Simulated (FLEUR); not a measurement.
# E(M) of NaCrO2, part 2 of 2

How stiff is the moment of NaCrO2, and are there other minima?

FLEUR MaX-R8.1; LDA (VWN); all-electron FLAPW, Dirac cores, scalar-relativistic bands.

So far, magnetization (μB): step 2 (unconstrained state) 3.00.

### 4. Moment fixed at 2.7 μB

Two Fermi energies hold the total moment; the run starts from the free run's density.

inp.xml

```
<?xml version="1.0" encoding="UTF-8" standalone="no"?>
<fleurInput fleurInputVersion="0.39">
   <comment>
      NaCrO2
   </comment>
   <calculationSetup>
      <cutoffs Kmax="4.4" Gmax="13.2" GmaxXC="13.2" numbands="0"/>
      <scfLoop itmax="90" minDistance="0.00002" maxIterBroyd="15" imix="Anderson" alpha="0.05" precondParam="0.0" spinf="2.0" sdNocoIR="T"/>
      <coreElectrons ctail="T" frcor="F" kcrel="0" coretail_lmax="0"/>
      <xcFunctional name="vwn" relativisticCorrections="F"/>
      <magnetism jspins="2" fixed_moment="2.7"/>
      <soc l_soc="F" theta="0.0" phi="0.0" spav="F"/>
      <expertModes spex="0" secvar="F"/>
      <geometryOptimization l_f="F" forcealpha="1.0" forcemix="BFGS" epsdisp="0.00001" epsforce="0.00001"/>
      <ldaU l_linMix="F" mixParam="0.05" spinf="1.0"/>
   </calculationSetup>
   <cell>
      <bzIntegration valenceElectrons="35.0" mode="hist" fermiSmearingEnergy="0.00293995">
         <kPointListSelection listName="default-1"/>
         <xi:include xmlns:xi="http://www.w3.org/2001/XInclude" href="kpts.xml"> </xi:include>
      </bzIntegration>
      <xi:include xmlns:xi="http://www.w3.org/2001/XInclude" href="sym.xml"> </xi:include>
      <bulkLattice scale="1.0">
         <bravaisMatrix>
            <row-1>    2.8259005881939228     1.6315344652407662     9.9288296766646784</row-1>
            <row-2>   -2.8259005881939228     1.6315344652407662     9.9288296766646784</row-2>
            <row-3>    0.0000000000000000    -3.2630689306516074     9.9288296766457798</row-3>
         </bravaisMatrix>
      </bulkLattice>
   </cell>
   <atomSpecies>
      <species name="Sodium (Na)" element="Na" atomicNumber="11">
         <mtSphere radius="2.8" gridPoints="925" logIncrement="0.012"/>
         <atomicCutoffs lmax="10" lnonsphr="8"/>
         <electronConfig flipSpins="F">
            <coreConfig>(1s1/2)</coreConfig>
            <valenceConfig>(2s1/2) (2p1/2) (2p3/2) (3s1/2)</valenceConfig>
            <stateOccupation state="(3s1/2)" spinUp="0.500000" spinDown="0.500000"/>
         </electronConfig>
         <energyParameters s="3" p="3" d="3" f="4"/>
         <lo type="SCLO" l="0" n="2" eDeriv="0"/>
         <lo type="SCLO" l="1" n="2" eDeriv="0"/>
      </species>
      <species name="Chromium (3.000" element="Cr" atomicNumber="24">
         <mtSphere radius="2.37" gridPoints="783" logIncrement="0.015"/>
         <atomicCutoffs lmax="8" lnonsphr="6"/>
         <electronConfig flipSpins="F">
            <coreConfig>(1s1/2) (2s1/2) (2p1/2) (2p3/2)</coreConfig>
            <valenceConfig>(3s1/2) (3p1/2) (3p3/2) (4s1/2) (3d3/2) (3d5/2)</valenceConfig>
            <stateOccupation state="(4s1/2)" spinUp="0.5" spinDown="0.5"/>
            <stateOccupation state="(3d3/2)" spinUp="1.0" spinDown="1.0"/>
            <stateOccupation state="(3d5/2)" spinUp="3.0" spinDown="0.0"/>
         </electronConfig>
         <energyParameters s="4" p="4" d="3" f="4"/>
         <lo type="SCLO" l="0" n="3" eDeriv="0"/>
         <lo type="SCLO" l="1" n="3" eDeriv="0"/>
      </species>
      <species name="Oxygen (O)" element="O" atomicNumber="8">
         <mtSphere radius="1.34" gridPoints="443" logIncrement="0.024"/>
         <atomicCutoffs lmax="6" lnonsphr="4"/>
         <electronConfig flipSpins="F">
            <coreConfig>(1s1/2)</coreConfig>
            <valenceConfig>(2s1/2) (2p1/2) (2p3/2)</valenceConfig>
            <stateOccupation state="(2p1/2)" spinUp="0.666667" spinDown="0.666667"/>
            <stateOccupation state="(2p3/2)" spinUp="1.333333" spinDown="1.333333"/>
         </electronConfig>
         <energyParameters s="2" p="2" d="3" f="4"/>
      </species>
   </atomSpecies>
   <atomGroups>
      <atomGroup species="Sodium (Na)">
         <relPos label="                   1">1.000/2.000 1.000/2.000 1.000/2.000</relPos>
         <force calculate="T" relaxXYZ="TTT"/>
      </atomGroup>
      <atomGroup species="Chromium (3.000">
         <relPos label="                   2">.0000000000 .0000000000 .0000000000</relPos>
         <force calculate="T" relaxXYZ="TTT"/>
      </atomGroup>
      <atomGroup species="Oxygen (O)">
         <relPos label="                   3">.2671962800 .2671962800 .2671962800</relPos>
         <relPos label="                   4">-.2671962800 -.2671962800 -.2671962800</relPos>
         <force calculate="T" relaxXYZ="TTT"/>
      </atomGroup>
   </atomGroups>
   <output dos="F" band="F" slice="F">
      <bandDOS minEnergy="-.5*Htr" maxEnergy="0.5*Htr" sigma="0.015" storeEVData="T"/>
      <plotting iplot="0" polar="F">
         <plot TwoD="T" vec1="  1.0  0.0  0.0" vec2="  0.0  1.0  0.0" vec3="  0.0  0.0  1.0" zero="  0.0  0.0  0.0" file="plot"/>
      </plotting>
      <moessbauerParams electricFieldGradient="F" isomerShift="F" coreHyperfine="F" valenceHyperfine="F"/>
   </output>
</fleurInput>
```

Launch:

```bash
$ OMP_NUM_THREADS=1 mpirun -n 4 fleur_MPI > fleur.log
```

Log:

```text
[banner, memory and clock lines left out]
Welcome to FLEUR        (www.flapw.de)
      MaX-Release 8.1          (www.max-centre.eu)

 ========== k-point set info ==========
 Selected k-point list: default-1
 k-point list type: mesh
 0 x 0 x 0
 Number of k points: 68

 [... set-up left out ...]
 Iteration:     1   Distance:       4.07578621 me/bohr^3
 Iteration:     2   Distance:       3.87773231 me/bohr^3
 Iteration:     3   Distance:       0.57058488 me/bohr^3
 Iteration:     4   Distance:       0.25858788 me/bohr^3
 Iteration:     5   Distance:       0.22597385 me/bohr^3
 Iteration:     6   Distance:       0.18663720 me/bohr^3
 Iteration:     7   Distance:       0.03891265 me/bohr^3
 Iteration:     8   Distance:       0.02979731 me/bohr^3
 Iteration:     9   Distance:       0.01108253 me/bohr^3
 Iteration:    10   Distance:       0.00285182 me/bohr^3
 Iteration:    11   Distance:       0.00279112 me/bohr^3
 Iteration:    12   Distance:       0.00111926 me/bohr^3
 Iteration:    13   Distance:       0.00016420 me/bohr^3
 Iteration:    14   Distance:       0.00006478 me/bohr^3
 Iteration:    15   Distance:       0.00002015 me/bohr^3
 Iteration:    16   Distance:       0.00001867 me/bohr^3

 ********************************************************************
 Run finished successfully
 Stop message:
   all done
 ********************************************************************

--- out.xml (last complete iteration) ---
<iteration numberForCurrentRun="   16" overallNumber="   39">
         [... left out ...]
         <bandgap value="0.0070138145" units="eV"/>
         <sumValenceSingleParticleEnergies value="-4.9122367662" units="Htr"/>
         <bandgap value="0.0144320620" units="eV"/>
         <sumValenceSingleParticleEnergies value="-10.6807107271" units="Htr"/>
         <FermiEnergy value="0.5425820780" units="Htr"/>
         <FixedTotalMoment fermiEnergyUp="0.5082371311" fermiEnergyDown="0.5425820780" units="Htr"/>
         [... left out ...]
         <magneticMomentsInMTSpheres units="muBohr">
            <globalMagMoment atomType="1" vec="0.00000   0.00000   0.00404"/>
            <globalMagMoment atomType="2" vec="0.00000   0.00000   2.55940"/>
            <globalMagMoment atomType="3" vec="0.00000   0.00000   0.00667"/>
         </magneticMomentsInMTSpheres>
         [... left out ...]
         <totalEnergy value="    -1360.3324357042" units="Htr">
            <sumOfEigenvalues value="     -754.4476219238">
               <coreElectrons value="-743.7669111967"/>
               <valenceElectrons value="-10.6807107271"/>
            </sumOfEigenvalues>
         [... left out ...]
            <freeEnergy value="-1360.3343222645"/>
            <extrapolationTo0K value="-1360.3333789844"/>
         </totalEnergy>
         <densityConvergence units="me/bohr^3">
            <chargeDensity spin="1" distance="0.0000147389"/>
            <chargeDensity spin="2" distance="0.0000108856"/>
            <overallChargeDensity distance="0.0000179696"/>
            <spinDensity distance="0.0000186696"/>
         </densityConvergence>
      </iteration>
```

It took 32 s on 4 MPI ranks of Intel Xeon 6975P-C (Granite Rapids), shared host; peak memory 0.34 GiB; 2.1 min of CPU time.

Numbers from this step:

| Quantity | Value |
| --- | --- |
| magnetization | 2.7 μB |

Its energy lies +119.6 meV a cell from the free run's.

### 5. Moment fixed at 3.374 μB

Changes to inp.xml since step 4:

```diff
@@ -10,3 +10,3 @@
       <xcFunctional name="vwn" relativisticCorrections="F"/>
-      <magnetism jspins="2" fixed_moment="2.7"/>
+      <magnetism jspins="2" fixed_moment="3.374"/>
       <soc l_soc="F" theta="0.0" phi="0.0" spav="F"/>
```

Log:

```text
[banner, memory and clock lines left out]
Welcome to FLEUR        (www.flapw.de)
      MaX-Release 8.1          (www.max-centre.eu)

 ========== k-point set info ==========
 Selected k-point list: default-1
 k-point list type: mesh
 0 x 0 x 0
 Number of k points: 68

 [... set-up left out ...]
 Iteration:     1   Distance:       3.69689479 me/bohr^3
 Iteration:     2   Distance:       3.43188411 me/bohr^3
 Iteration:     3   Distance:       2.38119240 me/bohr^3
 Iteration:     4   Distance:       0.83359397 me/bohr^3
 Iteration:     5   Distance:       0.22402952 me/bohr^3
[...]
<sumOfEigenvalues value="     -753.8969046191">
               <coreElectrons value="-743.4983409768"/>
               <valenceElectrons value="-10.3985636423"/>
            </sumOfEigenvalues>
         [... left out ...]
            <freeEnergy value="-1360.3096508437"/>
            <extrapolationTo0K value="-1360.3088932294"/>
         </totalEnergy>
         <densityConvergence units="me/bohr^3">
            <chargeDensity spin="1" distance="0.0000117168"/>
            <chargeDensity spin="2" distance="0.0000076507"/>
            <overallChargeDensity distance="0.0000166338"/>
            <spinDensity distance="0.0000107214"/>
         </densityConvergence>
      </iteration>
```

Run time: 30 s. Hardware: 4 MPI ranks; peak memory 0.34 GiB.

This step gave:

```yaml
magnetization: 3.374 μB
```

Its energy lies +791.0 meV a cell from the free run's.

### 6. Moment fixed at 2.025 μB

Changes to inp.xml since step 5:

```diff
@@ -10,3 +10,3 @@
       <xcFunctional name="vwn" relativisticCorrections="F"/>
-      <magnetism jspins="2" fixed_moment="3.374"/>
+      <magnetism jspins="2" fixed_moment="2.025"/>
       <soc l_soc="F" theta="0.0" phi="0.0" spav="F"/>
```

Log:

```text
[banner, memory and clock lines left out]
Welcome to FLEUR        (www.flapw.de)
      MaX-Release 8.1          (www.max-centre.eu)

 ========== k-point set info ==========
 Selected k-point list: default-1
 k-point list type: mesh
 0 x 0 x 0
 Number of k points: 68

 [... set-up left out ...]
 Iteration:     1   Distance:      13.36990250 me/bohr^3
 Iteration:     2   Distance:      12.74046460 me/bohr^3
 Iteration:     3   Distance:       1.80973699 me/bohr^3
 Iteration:     4   Distance:       1.34291879 me/bohr^3
 Iteration:     5   Distance:       1.33824069 me/bohr^3
[...]
<sumOfEigenvalues value="     -754.6030228551">
               <coreElectrons value="-743.8648379295"/>
               <valenceElectrons value="-10.7381849256"/>
            </sumOfEigenvalues>
         [... left out ...]
            <freeEnergy value="-1360.3234356923"/>
            <extrapolationTo0K value="-1360.3217484535"/>
         </totalEnergy>
         <densityConvergence units="me/bohr^3">
            <chargeDensity spin="1" distance="0.0000062598"/>
            <chargeDensity spin="2" distance="0.0000048933"/>
            <overallChargeDensity distance="0.0000097048"/>
            <spinDensity distance="0.0000056635"/>
         </densityConvergence>
      </iteration>
```

The job ended after 49 s (4 MPI ranks; peak memory 0.34 GiB; 3.2 min of CPU time).

This step gave:

```
magnetization : 2.025 μB
```

Its energy lies +415.9 meV a cell from the free run's.

### 7. An attempt with other settings

An input with a fault is tried, to see how the program answers.

inp.xml

```
<?xml version="1.0" encoding="UTF-8" standalone="no"?>
<fleurInput fleurInputVersion="0.39">
   <comment>
      NaCrO2
   </comment>
   <calculationSetup>
      <cutoffs Kmax="4.4" Gmax="13.2" GmaxXC="13.2" numbands="0"/>
      <scfLoop itmax="100" minDistance="0.00002" maxIterBroyd="15" imix="Anderson" alpha="0.05" precondParam="0.0" spinf="2.0" sdNocoIR="T"/>
      <coreElectrons ctail="T" frcor="F" kcrel="0" coretail_lmax="0"/>
      <xcFunctional name="vwn" relativisticCorrections="F"/>
      <magnetism jspins="2"/>
      <soc l_soc="F" theta="0.0" phi="0.0" spav="F"/>
      <expertModes spex="0" secvar="F"/>
      <geometryOptimization l_f="F" forcealpha="1.0" forcemix="BFGS" epsdisp="0.00001" epsforce="0.00001"/>
      <ldaU l_linMix="F" mixParam="0.05" spinf="1.0"/>
   </calculationSetup>
   <cell>
      <bzIntegration valenceElectrons="35.0" mode="hist" fermiSmearingEnergy="0.00293995">
         <kPointListSelection listName="default-1"/>
         <xi:include xmlns:xi="http://www.w3.org/2001/XInclude" href="kpts.xml"> </xi:include>
      </bzIntegration>
      <xi:include xmlns:xi="http://www.w3.org/2001/XInclude" href="sym.xml"> </xi:include>
      <bulkLattice scale="1.0">
         <bravaisMatrix>
            <row-1>    2.8259005881939228     1.6315344652407662     9.9288296766646784</row-1>
            <row-2>   -2.8259005881939228     1.6315344652407662     9.9288296766646784</row-2>
            <row-3>    0.0000000000000000    -3.2630689306516074     9.9288296766457798</row-3>
         </bravaisMatrix>
      </bulkLattice>
   </cell>
   <atomSpecies>
      <species name="Sodium (Na)" element="Na" atomicNumber="11">
         <mtSphere radius="2.8" gridPoints="925" logIncrement="0.012"/>
         <atomicCutoffs lmax="10" lnonsphr="8"/>
         <electronConfig flipSpins="F">
            <coreConfig>(1s1/2)</coreConfig>
            <valenceConfig>(2s1/2) (2p1/2) (2p3/2) (3s1/2)</valenceConfig>
            <stateOccupation state="(3s1/2)" spinUp="0.500000" spinDown="0.500000"/>
         </electronConfig>
         <energyParameters s="3" p="3" d="3" f="4"/>
         <lo type="SCLO" l="0" n="2" eDeriv="0"/>
         <lo type="SCLO" l="1" n="2" eDeriv="0"/>
      </species>
      <species name="Chromium (3.000" element="Cr" atomicNumber="24">
         <mtSphere radius="2.37" gridPoints="783" logIncrement="0.015"/>
         <atomicCutoffs lmax="8" lnonsphr="6"/>
         <electronConfig flipSpins="F">
            <coreConfig>(1s1/2) (2s1/2) (2p1/2) (2p3/2)</coreConfig>
            <valenceConfig>(3s1/2) (3p1/2) (3p3/2) (4s1/2) (3d3/2) (3d5/2)</valenceConfig>
            <stateOccupation state="(4s1/2)" spinUp="0.5" spinDown="0.5"/>
            <stateOccupation state="(3d3/2)" spinUp="1.0" spinDown="1.0"/>
            <stateOccupation state="(3d5/2)" spinUp="3.0" spinDown="0.0"/>
         </electronConfig>
         <energyParameters s="4" p="4" d="3" f="4"/>
         <lo type="SCLO" l="0" n="3" eDeriv="0"/>
         <lo type="SCLO" l="1" n="3" eDeriv="0"/>
      </species>
      <species name="Oxygen (O)" element="O" atomicNumber="8">
         <mtSphere radius="1.34" gridPoints="443" logIncrement="0.024"/>
         <atomicCutoffs lmax="6" lnonsphr="4"/>
         <electronConfig flipSpins="F">
            <coreConfig>(1s1/2)</coreConfig>
            <valenceConfig>(2s1/2) (2p1/2) (2p3/2)</valenceConfig>
            <stateOccupation state="(2p1/2)" spinUp="0.666667" spinDown="0.666667"/>
            <stateOccupation state="(2p3/2)" spinUp="1.333333" spinDown="1.333333"/>
         </electronConfig>
         <energyParameters s="2" p="2" d="3" f="4"/>
      </species>
   </atomSpecies>
   <atomGroups>
      <atomGroup species="Sodium (Na)">
         <relPos label="                   1">1.000/2.000 1.000/2.000 1.000/2.000</relPos>
         <force calculate="T" relaxXYZ="TTT"/>
      </atomGroup>
      <atomGroup species="Chromium (3.000">
         <relPos label="                   2">.0000000000 .0000000000 .0000000000</relPos>
         <force calculate="T" relaxXYZ="TTT"/>
      </atomGroup>
      <atomGroup species="Oxygen (O)">
         <relPos label="                   3">.2671962800 .2671962800 .2671962800</relPos>
         <relPos label="                   4">-.2671962800 -.2671962800 -.2671962800</relPos>
         <force calculate="T" relaxXYZ="TTT"/>
      </atomGroup>
   </atomGroups>
   <output dos="F" band="F" slice="F">
      <bandDOS minEnergy="-.5*Htr" maxEnergy="0.5*Htr" sigma="0.015" storeEVData="T"/>
      <plotting iplot="0" polar="F">
         <plot TwoD="T" vec1="  1.0  0.0  0.0" vec2="  0.0  1.0  0.0" vec3="  0.0  0.0  1.0" zero="  0.0  0.0  0.0" file="plot"/>
      </plotting>
      <moessbauerParams electricFieldGradient="F" isomerShift="F" coreHyperfine="F" valenceHyperfine="F"/>
   </output>
</fleurInput>
```

crystal.txt

```
NaCrO2
&input film=F cartesian=F /
1.49540219157  0.86337085782  5.25411039590
-1.49540219157  0.86337085782  5.25411039590
0.00000000000  -1.72674171573  5.25411039589
1.8897261246
1.0 1.0 1.0

4
11 0.50000000000  0.50000000000  0.50000000000
24 0.00000000000  0.00000000000  0.00000000000 : 3.000
8 0.26719628000  0.26719628000  0.26719628000
8 0.73280372000  0.73280372000  0.73280372000

&kpt div1=1 div2=1 div3=1 gamma=T /
```

Launch:

```bash
$ OMP_NUM_THREADS=1 inpgen -f crystal.txt > inpgen.log  # inp.xml is then edited as shown
$ OMP_NUM_THREADS=4 fleur_MPI > fleur.log
```

Log:

```text
[banner, memory and clock lines left out]
Welcome to FLEUR        (www.flapw.de)
      MaX-Release 8.1          (www.max-centre.eu)

 ========== k-point set info ==========
 Selected k-point list: default-1
 k-point list type: mesh
 1 x 1 x 1
 Number of k points: 1

 [... set-up left out ...]
 Iteration:     1   Distance:      43.39056599 me/bohr^3
 Iteration:     2   Distance:      34.81470797 me/bohr^3
 Iteration:     3   Distance:      19.57480764 me/bohr^3
 Iteration:     4   Distance:      13.14523883 me/bohr^3
 Iteration:     5   Distance:      14.01956274 me/bohr^3
 Iteration:     6   Distance:       7.84853520 me/bohr^3
 Iteration:     7   Distance:       4.87157499 me/bohr^3
 Iteration:     8   Distance:       1.57210923 me/bohr^3
 Iteration:     9   Distance:       0.39944217 me/bohr^3
 Iteration:    10   Distance:       0.26781706 me/bohr^3
 Iteration:    11   Distance:       0.13836903 me/bohr^3
 Iteration:    12   Distance:       0.09967946 me/bohr^3
 Iteration:    13   Distance:       0.01321878 me/bohr^3
 Iteration:    14   Distance:       0.01391068 me/bohr^3
 Iteration:    15   Distance:       0.00506048 me/bohr^3
 Iteration:    16   Distance:       0.00448027 me/bohr^3
 Iteration:    17   Distance:       0.00113571 me/bohr^3
 Iteration:    18   Distance:       0.00061686 me/bohr^3
 Iteration:    19   Distance:       0.00029855 me/bohr^3
 Iteration:    20   Distance:       0.00011746 me/bohr^3
 Iteration:    21   Distance:       0.00009270 me/bohr^3
 Iteration:    22   Distance:       0.00001708 me/bohr^3

 ********************************************************************
 Run finished successfully
 Stop message:
   all done
 ********************************************************************

--- out.xml (last complete iteration) ---
<iteration numberForCurrentRun="   22" overallNumber="   22">
         [... left out ...]
         <bandgap value="1.8380767237" units="eV"/>
         <sumValenceSingleParticleEnergies value="-14.9729521858" units="Htr"/>
         <FermiEnergy value="0.3733150412" units="Htr"/>
         [... left out ...]
         <magneticMomentsInMTSpheres units="muBohr">
            <globalMagMoment atomType="1" vec="0.00000   0.00000   0.02202"/>
            <globalMagMoment atomType="2" vec="0.00000   0.00000   2.89680"/>
            <globalMagMoment atomType="3" vec="0.00000   0.00000  -0.04691"/>
         </magneticMomentsInMTSpheres>
         [... left out ...]
         <totalEnergy value="    -1360.1488797757" units="Htr">
            <sumOfEigenvalues value="     -760.6200819681">
               <coreElectrons value="-745.6471297823"/>
               <valenceElectrons value="-14.9729521858"/>
            </sumOfEigenvalues>
         [... left out ...]
            <freeEnergy value="-1360.1488797757"/>
            <extrapolationTo0K value="-1360.1488797757"/>
         </totalEnergy>
         <densityConvergence units="me/bohr^3">
            <chargeDensity spin="1" distance="0.0000115740"/>
            <chargeDensity spin="2" distance="0.0000105693"/>
            <overallChargeDensity distance="0.0000170838"/>
            <spinDensity distance="0.0000141238"/>
         </densityConvergence>
      </iteration>
```

It took 16 s on 1 MPI rank; peak memory 0.1 GiB.

The run converged, but its input is faulty, so its numbers are not to be trusted.

The fault in the input: one k-point for a small cell.

The two runs compared:

```csv
quantity,this run,first run,difference
largest moment (μB),2.8968,2.8146,0.0822
magnetization (μB),3,2.9995,5.0e-4
free energy (eV),-37011.54,-37016.70,5.17
```

A single point can't sample the zone of a small cell; the mesh must follow the cell's size.

### 8. All moments

The other moments were run in the same way.

Energy over the lowest against total spin moment:

```csv
total spin moment (μB a cell),energy over the lowest (meV a cell)
0.00,843
0.68,766
1.35,625
2.02,416
2.70,120
3.00,0
3.37,791
4.05,2491
```

Moment, largest sphere moment against total spin moment:

```csv
total spin moment (μB a cell),"moment, largest sphere moment (μB)"
0.00,0
0.68,0.653
1.35,1.31
2.02,1.95
2.70,2.56
3.00,2.81
3.37,2.94
4.05,3.16
```

### 9. Summary of results

```
moment of the free run     : 3.00 μB a cell
moment of the lowest point : 3.00 μB a cell
energy of the spinless run : 843 meV a cell over the lowest
```

**Reading.** The lowest point lies 843 meV a cell under the spinless run, in free energy at a smearing of 0.08 eV. The point at zero is the spinless run. Opposed orders, which also have no total moment, were not run. The minimum lies at a whole number of μB, where the curve can have a kink, as in crystals whose spin channels fill whole shells.

[Logs and program files are shortened in this print: banners, set-up blocks, solver, clock and traceback lines can be left out without a mark of their own.]

[Logs are printed without paths, hosts, clocks, repeated set-up lines and the standing remarks that a program may print on its own settings, such as how far it seeks lower states.]

[Hosts, paths, dates, database ids (printed as entryN), source tags and the programs' standing remarks are cut or masked in the printed files.]

[Where a cell is said to come from a database of computed structures, the database is the Materials Project.]
